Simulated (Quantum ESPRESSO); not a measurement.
# BP (P6_3mc): phonons by level of theory

Aim: how far do the phonons of BP (P6_3mc) hang on the functional and the potentials?

Method: DFT LDA, scalar-relativistic, plane waves, PseudoDojo norm-conserving pseudopotentials, in Quantum ESPRESSO 7.5.

Report form: the programs' logs are mostly left out.

## Step 1: The structure

The structure is hexagonal, space group P6_3mc (No. 186). The conventional cell has a = 3.188 Å, b = 3.188 Å, c = 5.290 Å, α = 90.00°, β = 90.00°, γ = 120.00°. Nearest to B lie 4 P at 1.96 to 1.98 Å. Nearest to P lie 4 B at 1.96 to 1.98 Å. Farther neighbours are not listed.

As a file:

```
CELL_PARAMETERS angstrom
3.18832 0.00000 0.00000
-1.59416 2.76116 0.00000
0.00000 0.00000 5.29007
ATOMIC_POSITIONS crystal
B 0.66667 0.33333 0.50041
B 0.33333 0.66667 0.00041
P 0.66667 0.33333 0.87459
P 0.33333 0.66667 0.37459
```

## Step 2: A probe with smearing

A cheap run with smearing and empty bands tells whether the crystal has a gap, which decides between fixed occupations and smearing later on.

Contents of probe.in:

```
&control
   calculation = 'scf'
   prefix = 'x'
   outdir = './tmp'
   pseudo_dir = './pseudo'
   tprnfor = .true.
   tstress = .true.
   verbosity = 'high'
/
&system
   ibrav = 4
   celldm(1) = 6.02504336
   celldm(3) = 1.65920634
   nat = 4
   ntyp = 2
   ecutwfc = 76.0
   occupations = 'smearing'
   smearing = 'gaussian'
   degauss = 0.01
/
&electrons
   conv_thr = 1.0d-07
   mixing_beta = 0.7
   electron_maxstep = 100
/
ATOMIC_SPECIES
 B      10.8100  B.upf
 P      30.9738  P.upf
ATOMIC_POSITIONS crystal
 B      0.666666670   0.333333330   0.500407340
 B      0.333333330   0.666666670   0.000407340
 P      0.666666670   0.333333330   0.874592660
 P      0.333333330   0.666666670   0.374592660
K_POINTS automatic
 6 6 4 0 0 0
```

Started as:

```console
OMP_NUM_THREADS=1 mpirun -n 8 pw.x -nk 8 -in probe.in > probe.out
```

Wall time 2.2 s (8 MPI ranks of Arm Neoverse V2, shared host); 17 s of CPU time.

Numbers from this step:

| Property | Result |
| --- | --- |
| volume per atom | 11.64 Å³ |
| pressure | -4.984 GPa |
| gap on the k-mesh | 0.9257 eV |

A gap of 0.93 eV opens on this mesh, so the crystal is taken as an insulator; the start stands at -5.0 GPa.

## Step 3: Relaxing the cell and atoms

The relaxation runs at a cutoff a fifth above that of the response, since stress converges more slowly with the basis than frequencies do. Forces and stress are brought to rest with tight thresholds.

Contents of relax.in:

```
&control
   calculation = 'vc-relax'
   prefix = 'x'
   outdir = './tmp'
   pseudo_dir = './pseudo'
   tprnfor = .true.
   tstress = .true.
   forc_conv_thr = 2.0d-05
   etot_conv_thr = 1.0d-07
   nstep = 40
/
&system
   ibrav = 4
   celldm(1) = 6.02504336
   celldm(3) = 1.65920634
   nat = 4
   ntyp = 2
   ecutwfc = 91
   occupations = 'fixed'
   nbnd = 10
/
&electrons
   conv_thr = 1.0d-11
   mixing_beta = 0.7
   electron_maxstep = 100
/
&ions
/
&cell
   press_conv_thr = 0.2
/
ATOMIC_SPECIES
 B      10.8100  B.upf
 P      30.9738  P.upf
ATOMIC_POSITIONS crystal
 B      0.666666670   0.333333330   0.500407340
 B      0.333333330   0.666666670   0.000407340
 P      0.666666670   0.333333330   0.874592660
 P      0.333333330   0.666666670   0.374592660
K_POINTS automatic
 9 9 6 0 0 0
```

Started as:

```console
OMP_NUM_THREADS=1 mpirun -n 8 pw.x -nk 8 -in relax.in > relax.out
```

Elapsed: 27 s, on 8 MPI ranks; 3.6 min of CPU time.

The steps of the relaxation:

```
step  energy less that of the first step (eV)  largest force (eV/Å)  pressure (GPa)  volume (Å³)
   1                                   0.0000                0.0079           -5.04        46.57
   2                                  -0.0219                0.0121           -0.80        45.39
   3                                  -0.0225                0.0042            0.03        45.17
   4                                  -0.0225                0.0019            0.00        45.18
   5                                  -0.0225                0.0002            0.00        45.18
   6                                  -0.0224                0.0002            0.00        45.18
```

```
conventional cell, symmetrised  before  after  change
                         a (Å)   3.188  3.156  -1.0 %
                         b (Å)   3.188  3.156  -1.0 %
                         c (Å)   5.290  5.237  -1.0 %
              volume (Å³/atom)   11.64  11.29  -3.0 %
```

Final coordinates:

```cif
data_structure
_symmetry_space_group_name_H-M 'P 1'
_symmetry_Int_Tables_number 1
_cell_length_a 3.1561
_cell_length_b 3.1561
_cell_length_c 5.2371
_cell_angle_alpha 90.000
_cell_angle_beta 90.000
_cell_angle_gamma 120.000
_cell_volume 45.18
loop_
_atom_site_label
_atom_site_type_symbol
_atom_site_fract_x
_atom_site_fract_y
_atom_site_fract_z
_atom_site_occupancy
B1 B 0.66667 0.33333 0.50046 1
B2 B 0.33333 0.66667 0.00046 1
P3 P 0.66667 0.33333 0.87454 1
P4 P 0.33333 0.66667 0.37454 1
```

The last row of the table of steps is pw.x's closing run on a basis chosen anew for the final cell, so its energy can jump.

This step gave:

- volume per atom: 11.29 Å³
- pressure: -0.002333 GPa
- gap on the k-mesh: 0.7962 eV

The volume changes by -3.0 % from the cell with which this run began.

## Step 4: Self-consistent run for the response

The response is built on this ground state, so it is converged far tighter than an energy would need. With a gap, occupations are fixed, which also allows the response to an electric field.

Contents of scf.in:

```
&control
   calculation = 'scf'
   prefix = 'x'
   outdir = './tmp'
   pseudo_dir = './pseudo'
   tprnfor = .true.
   tstress = .true.
/
&system
   ibrav = 4
   celldm(1) = 5.96410117
   celldm(3) = 1.65936338
   nat = 4
   ntyp = 2
   ecutwfc = 76.0
   occupations = 'fixed'
   nbnd = 10
/
&electrons
   conv_thr = 1.0d-12
   mixing_beta = 0.7
   electron_maxstep = 100
/
ATOMIC_SPECIES
 B      10.8100  B.upf
 P      30.9738  P.upf
ATOMIC_POSITIONS crystal
 B      0.666666667   0.333333333   0.500458734
 B      0.333333333   0.666666667   0.000458734
 P      0.666666667   0.333333333   0.874541266
 P      0.333333333   0.666666667   0.374541266
K_POINTS automatic
 9 9 6 0 0 0
```

Started as:

```console
OMP_NUM_THREADS=1 mpirun -n 8 pw.x -nk 8 -in scf.in > scf.out
```

It took 5.1 s on 8 MPI ranks; 40 s of CPU time.

Numbers from this step:

- pressure: -0.04600 GPa
- gap on the k-mesh: 0.7961 eV

The cell stands at -0.046 GPa, close enough for phonons.

## Step 5: Linear response at Γ

At q = 0 one unit cell holds all displacements; symmetry groups them into irreducible representations that are solved one by one. The response to a field gives ε∞ and the Born charges, which polar modes need.

Contents of ph.in:

```
phonons
&inputph
   prefix = 'x'
   outdir = './tmp'
   fildyn = 'g.dyn'
   tr2_ph = 1.0d-18
   epsil = .true.
/
0.000000000000 0.000000000000 0.000000000000
```

Started as:

```console
OMP_NUM_THREADS=1 mpirun -n 8 ph.x -nk 8 -in ph.in > ph.out
```

It took 1.7 min on 8 MPI ranks.

Read from the output:

```yaml
miss_of_the_charge_sum_rule: 0.06920 e
largest_acoustic_frequency_at_the_zone_centre_before_the_sum_rule: -0.85 cm⁻¹
highest_optical_zone_centre_mode_no_lo_to_term: 818.1 cm⁻¹
lowest_optical_zone_centre_mode: 214.0 cm⁻¹
mean_high_frequency_dielectric_constant: 9.208
largest_born_charge_in_size_third_of_the_trace: 0.6773 e
```

Born charge (rows field, columns displacement), before the sum rule (e), principal values of the symmetric part by kind of site:

```
atom  atoms with these values      low   middle     high     mean
  B1                        2  -0.6805  -0.6805  -0.6710  -0.6773
  P3                        2   0.6459   0.6459   0.6714   0.6544
```

In full for B1:

```
-0.6805  0.0000  0.0000
 0.0000 -0.6805  0.0000
 0.0000  0.0000 -0.6710
```

High-frequency dielectric tensor:

```
9.10 0.00 0.00
0.00 9.10 0.00
0.00 0.00 9.42
```

The acoustic modes at Γ come out as far as 0.8 cm⁻¹ from zero, where they should vanish, a small numerical error; the Born charges miss their sum rule by 0.069 e, too much: mesh or cutoff is short for the field response.

## Step 6: Zone-centre analysis

A rigid shift of the crystal must cost nothing, but grids and finite bases break this; the acoustic sum rule is imposed before the matrix is diagonalised again. With Born charges the intensities follow, and the static dielectric tensor.

Contents of dynmat.in:

```
&input
   fildyn = 'g.dyn'
   asr = 'crystal'
   fileig = 'dynmat.eig'
   lperm = .true.
/
```

Started as:

```console
dynmat.x -in dynmat.in > dynmat.out
```

The job ended after 0.47 s (1 thread).

This step gave:

```
mean static dielectric constant : 9.390
```

Unit eigenvectors of the mass-weighted matrix after the sum rule; no LO-TO term. The modes at Γ (shares of kinetic energy by element, %):

```
mode  frequency (cm⁻¹)  symmetry  B %  P %
   1               0.0  acoustic   26   74
   2               0.0  acoustic   26   74
   3               0.0  acoustic   26   74
   4             214.0        E2   24   76
   5             214.0        E2   24   76
   6             519.7        B1    0  100
   7             775.4        B1  100    0
   8             780.1        E2   76   24
   9             780.1        E2   76   24
  10             807.3        A1   74   26
  11             818.1        E1   74   26
  12             818.1        E1   74   26
```

Displacements in mode 4 (214.0 cm⁻¹), the largest set to 1:
```
B1   0.87 -0.94  0.00
B2  -0.87  0.94  0.00
P3  -0.93  1.00  0.00
P4   0.93 -1.00  0.00
```

Displacements in mode 11 (818.1 cm⁻¹), the largest set to 1:
```
B1   0.17  1.00  0.00
B2   0.17  1.00  0.00
P3  -0.06 -0.35  0.00
P4  -0.06 -0.35  0.00
```

Degenerate modes summed, no LO-TO term. Lines of the infrared spectrum (strongest = 100):

```
position (cm⁻¹)  lines merged  label  IR intensity, relative
            214             2     E2                     0.0
            520             1     B1                     0.0
            775             1     B1                     0.0
            780             2     E2                     0.0
            807             1     A1                      51
            818             2     E1                     100
```

Static dielectric tensor (ions relaxed, fixed cell):

```
9.28 0.00 0.00
0.00 9.28 0.00
0.00 0.00 9.61
```

The rule moves no optical mode by more than 0.1 cm⁻¹.

## Step 7: Modes along a direction of q (1 0 0)

A longitudinal polar mode sets up a macroscopic field that stiffens it; the term hangs on the direction from which q goes to zero.

Contents of dynmat.in:

```
&input
   fildyn = 'g.dyn'
   asr = 'crystal'
   fileig = 'dynmat.eig'
   q(1) = 1.0
   q(2) = 0.0
   q(3) = 0.0
/
```

Started as:

```console
dynmat.x -in dynmat.in > dynmat.out
```

Wall time 0.47 s (1 thread).

This step gave:

```
highest mode moved by the LO-TO term : 826.1 cm⁻¹
```

Zone-centre frequencies as printed; negative means imaginary. Modes:

```
mode  frequency (cm⁻¹)
   1                 0
   2                 0
   3                 0
   4               214
   5               214
   6             519.7
   7             775.4
   8             780.1
   9             780.1
  10             807.3
  11             818.1
  12             826.1
```

The field moves one mode, from 818 to 826 cm⁻¹; the others stay.

## Step 8: The LO-TO splitting (0 0 1)

Contents of dynmat.in:

```
&input
   fildyn = 'g.dyn'
   asr = 'crystal'
   fileig = 'dynmat.eig'
   q(1) = 0.0
   q(2) = 0.0
   q(3) = 1.0
/
```

Started as:

```console
dynmat.x -in dynmat.in > dynmat.out
```

It took 0.47 s on 1 thread.

Read from the output:

```
highest mode moved by the LO-TO term : 815.3 cm⁻¹
```

Zone-centre frequencies as printed; negative means imaginary. Modes:

```
mode  frequency (cm⁻¹)
   1                 0
   2                 0
   3                 0
   4               214
   5               214
   6             519.7
   7             775.4
   8             780.1
   9             780.1
  10             815.3
  11             818.1
  12             818.1
```

The field moves one mode, from 807 to 815 cm⁻¹; the others stay.

## Step 9: The LO-TO splitting (1 1 1)

Contents of dynmat.in:

```
&input
   fildyn = 'g.dyn'
   asr = 'crystal'
   fileig = 'dynmat.eig'
   q(1) = 1.0
   q(2) = 1.0
   q(3) = 1.0
/
```

Started as:

```console
dynmat.x -in dynmat.in > dynmat.out
```

The job ended after 0.47 s (1 thread).

Read from the output:

```
highest mode moved by the LO-TO term : 824.4 cm⁻¹
```

Zone-centre frequencies as printed; negative means imaginary. Modes:

```
mode  frequency (cm⁻¹)
   1                 0
   2                 0
   3                 0
   4               214
   5               214
   6             519.7
   7             775.4
   8             780.1
   9             780.1
  10               809
  11             818.1
  12             824.4
```

The field moves 2 modes; the highest of them now lies at 824 cm⁻¹, where the highest that moved away lay at 818.

## Step 10: Relaxing the cell and atoms, Wu-Cohen GGA, GBRV ultrasoft

Each level has its own equilibrium cell, and frequencies belong to that cell.

The potential files change with the level, under the same file names as before; they were made for another functional, which input_dft overrides.

This step: DFT Wu-Cohen GGA, scalar-relativistic, plane waves, GBRV ultrasoft pseudopotentials (Quantum ESPRESSO 7.5).

Contents of relax.in:

```
&control
   calculation = 'vc-relax'
   prefix = 'x'
   outdir = './tmp'
   pseudo_dir = './pseudo'
   tprnfor = .true.
   tstress = .true.
   forc_conv_thr = 2.0d-05
   etot_conv_thr = 1.0d-07
   nstep = 40
/
&system
   ibrav = 4
   celldm(1) = 5.96410117
   celldm(3) = 1.65936338
   nat = 4
   ntyp = 2
   ecutwfc = 48
   ecutrho = 288.0
   input_dft = 'wc'
   occupations = 'fixed'
   nbnd = 10
/
&electrons
   conv_thr = 1.0d-11
   mixing_beta = 0.7
   electron_maxstep = 100
/
&ions
/
&cell
   press_conv_thr = 0.2
/
ATOMIC_SPECIES
 B      10.8100  B.upf
 P      30.9738  P.upf
ATOMIC_POSITIONS crystal
 B      0.666666667   0.333333333   0.500458734
 B      0.333333333   0.666666667   0.000458734
 P      0.666666667   0.333333333   0.874541266
 P      0.333333333   0.666666667   0.374541266
K_POINTS automatic
 9 9 6 0 0 0
```

Started as:

```console
OMP_NUM_THREADS=1 mpirun -n 8 pw.x -nk 8 -in relax.in > relax.out
```

Wall time 16 s (8 MPI ranks).

The steps of the relaxation:

```
step  energy less that of the first step (eV)  largest force (eV/Å)  pressure (GPa)  volume (Å³)
   1                                   0.0000                0.0116            4.11        45.18
   2                                  -0.0132                0.0101            0.39        46.13
   3                                  -0.0133                0.0029            0.01        46.23
   4                                  -0.0133                0.0012            0.00        46.24
   5                                  -0.0133                0.0001            0.00        46.24
   6                                  -0.0136                0.0001           -0.01        46.24
```

```
conventional cell, symmetrised  before  after  change
                         a (Å)   3.156  3.181  +0.8 %
                         b (Å)   3.156  3.181  +0.8 %
                         c (Å)   5.237  5.277  +0.8 %
              volume (Å³/atom)   11.29  11.56  +2.3 %
```

Final coordinates:

```
CELL_PARAMETERS angstrom
3.18078 0.00000 0.00000
-1.59039 2.75464 0.00000
0.00000 0.00000 5.27694
ATOMIC_POSITIONS crystal
B 0.66667 0.33333 0.50044
B 0.33333 0.66667 0.00044
P 0.66667 0.33333 0.87456
P 0.33333 0.66667 0.37456
```

This step gave:

| Property | Result |
| --- | --- |
| volume per atom | 11.56 Å³ |
| pressure | -0.007333 GPa |
| gap on the k-mesh | 0.8545 eV |

The volume changes by +2.3 % from the cell with which this run began.

## Step 11: Ground state, Wu-Cohen GGA, GBRV ultrasoft

Contents of scf.in:

```
&control
   calculation = 'scf'
   prefix = 'x'
   outdir = './tmp'
   pseudo_dir = './pseudo'
   tprnfor = .true.
   tstress = .true.
/
&system
   ibrav = 4
   celldm(1) = 6.01080729
   celldm(3) = 1.65900829
   nat = 4
   ntyp = 2
   ecutwfc = 40.0
   ecutrho = 240.0
   input_dft = 'wc'
   occupations = 'fixed'
   nbnd = 10
/
&electrons
   conv_thr = 1.0d-12
   mixing_beta = 0.7
   electron_maxstep = 100
/
ATOMIC_SPECIES
 B      10.8100  B.upf
 P      30.9738  P.upf
ATOMIC_POSITIONS crystal
 B      0.666666667   0.333333333   0.500439656
 B      0.333333333   0.666666667   0.000439656
 P      0.666666667   0.333333333   0.874560344
 P      0.333333333   0.666666667   0.374560344
K_POINTS automatic
 9 9 6 0 0 0
```

Started as:

```console
OMP_NUM_THREADS=1 mpirun -n 8 pw.x -nk 8 -in scf.in > scf.out
```

It took 3.3 s on 8 MPI ranks; 25 s of CPU time.

Numbers from this step:

| Item | Value |
| --- | --- |
| pressure | 0.019 GPa |
| gap on the k-mesh | 0.8543 eV |

## Step 12: Linear response at Γ, Wu-Cohen GGA, GBRV ultrasoft

It starts from a fresh copy of the ground state of step 11.

ph.in is that of step 5.

Started as:

```console
OMP_NUM_THREADS=1 mpirun -n 8 ph.x -nk 8 -in ph.in > ph.out
```

Wall time 62 s (8 MPI ranks); 8.2 min of CPU time.

Read from the output:

* miss of the charge sum rule: 0.07074 e
* largest acoustic frequency at the zone centre before the sum rule: 11.94 cm⁻¹
* highest optical zone-centre mode (no LO-TO term): 806.2 cm⁻¹
* lowest optical zone-centre mode: 210.8 cm⁻¹
* mean high-frequency dielectric constant: 9.373
* largest Born charge in size (third of the trace): 0.5995 e

Born charge (rows field, columns displacement), before the sum rule (e), principal values of the symmetric part by kind of site:

```
atom  atoms with these values      low   middle     high     mean
  B1                        2  -0.6043  -0.6043  -0.5900  -0.5995
  P3                        2   0.5689   0.5689   0.5905   0.5761
```

In full for B1:

```
-0.6043  0.0000  0.0000
 0.0000 -0.6043  0.0000
 0.0000  0.0000 -0.5900
```

The acoustic modes at Γ come out as far as 11.9 cm⁻¹ from zero, where they should vanish, a sizeable error of basis and grid; the Born charges miss their sum rule by 0.071 e, too much: mesh or cutoff is short for the field response.

## Step 13: Modes with the sum rule, Wu-Cohen GGA, GBRV ultrasoft

Contents of dynmat.in:

```
&input
   fildyn = 'g.dyn'
   asr = 'crystal'
   fileig = 'dynmat.eig'
   lperm = .true.
/
```

Started as:

```console
dynmat.x -in dynmat.in > dynmat.out
```

Wall time 0.47 s (1 thread).

Numbers from this step:

```
mean static dielectric constant : 9.515
```

Unit eigenvectors of the mass-weighted matrix after the sum rule; no LO-TO term. Modes at Γ, with each element's share of the kinetic energy:

```
mode  frequency (cm⁻¹)  symmetry  B %  P %
   1               0.0  acoustic   26   74
   2               0.0  acoustic   26   74
   3               0.0  acoustic   26   74
   4             210.8        E2   24   76
   5             210.8        E2   24   76
   6             513.2        B1    0  100
   7             761.5        B1  100    0
   8             767.7        E2   76   24
   9             767.7        E2   76   24
  10             796.3        A1   74   26
  11             806.2        E1   74   26
  12             806.2        E1   74   26
```

With Wu-Cohen GGA and GBRV ultrasoft the highest optical mode lies at 806 cm⁻¹, -1.5 % from the first level, in a cell 2.3 % larger.

## Step 14: Check by a frozen phonon, Wu-Cohen GGA, GBRV ultrasoft

The atoms are moved along one mode, by 0.015 Å at most in any Cartesian component, and the restoring forces give its frequency without the response code: a check of the response kernel of this functional.

Contents of frozen.in:

```
&control
   calculation = 'scf'
   prefix = 'x'
   outdir = './tmp'
   pseudo_dir = './pseudo'
   tprnfor = .true.
/
&system
   ibrav = 4
   celldm(1) = 6.01080729
   celldm(3) = 1.65900829
   nat = 4
   ntyp = 2
   ecutwfc = 40.0
   ecutrho = 240.0
   input_dft = 'wc'
   occupations = 'fixed'
   nbnd = 10
/
&electrons
   conv_thr = 1.0d-11
   mixing_beta = 0.7
   electron_maxstep = 100
/
ATOMIC_SPECIES
 B      10.8100  B.upf
 P      30.9738  P.upf
ATOMIC_POSITIONS crystal
 B      0.673062551   0.336693461   0.500439656
 B      0.339729218   0.670026794   0.000439656
 P      0.664434244   0.332160434   0.874560344
 P      0.331100911   0.665493768   0.374560344
K_POINTS automatic
 9 9 6 0 0 0
```

Started as:

```console
OMP_NUM_THREADS=1 mpirun -n 8 pw.x -nk 8 -in frozen.in > frozen.out
```

Run time: 10 s. Hardware: 8 MPI ranks; 81 s of CPU time.

Read from the output:

| Quantity | Value |
| --- | --- |
| gap on the k-mesh | 0.8207 eV |
| frequency from the forces | 806.2 cm⁻¹ |
| frequency from linear response | 806.2 cm⁻¹ |

The forces give 806.2 cm⁻¹ against 806.2 cm⁻¹ from linear response after the sum rule.

## Step 15: A frozen mode, Wu-Cohen GGA, GBRV ultrasoft

Edit frozen.in of step 14 so:

```diff
@@ -28,6 +28,6 @@
 ATOMIC_POSITIONS crystal
- B      0.673062551   0.336693461   0.500439656
- B      0.339729218   0.670026794   0.000439656
- P      0.664434244   0.332160434   0.874560344
- P      0.331100911   0.665493768   0.374560344
+ B      0.664488366   0.337901153   0.500439656
+ B      0.335511634   0.662098847   0.000439656
+ P      0.668969270   0.328506897   0.874560344
+ P      0.331030730   0.671493103   0.374560344
 K_POINTS automatic
```

It took 6.3 s on 8 MPI ranks.

Numbers from this step:

| Property | Result |
| --- | --- |
| gap on the k-mesh | 0.8413 eV |
| frequency from the forces | 210.7 cm⁻¹ |
| frequency from linear response | 210.8 cm⁻¹ |

The forces give 210.7 cm⁻¹ against 210.8 cm⁻¹ from linear response after the sum rule.

(Part 1 of 2 ends here.)

[Host names and launcher messages were left out of these logs when they were recorded.]

[Logs are printed without paths, hosts, clocks, repeated set-up lines and the standing remarks that a program may print on its own settings, such as how far it seeks lower states.]

[Hosts, paths, dates, database ids (printed as entryN), source tags and the programs' standing remarks are cut or masked in the printed files.]
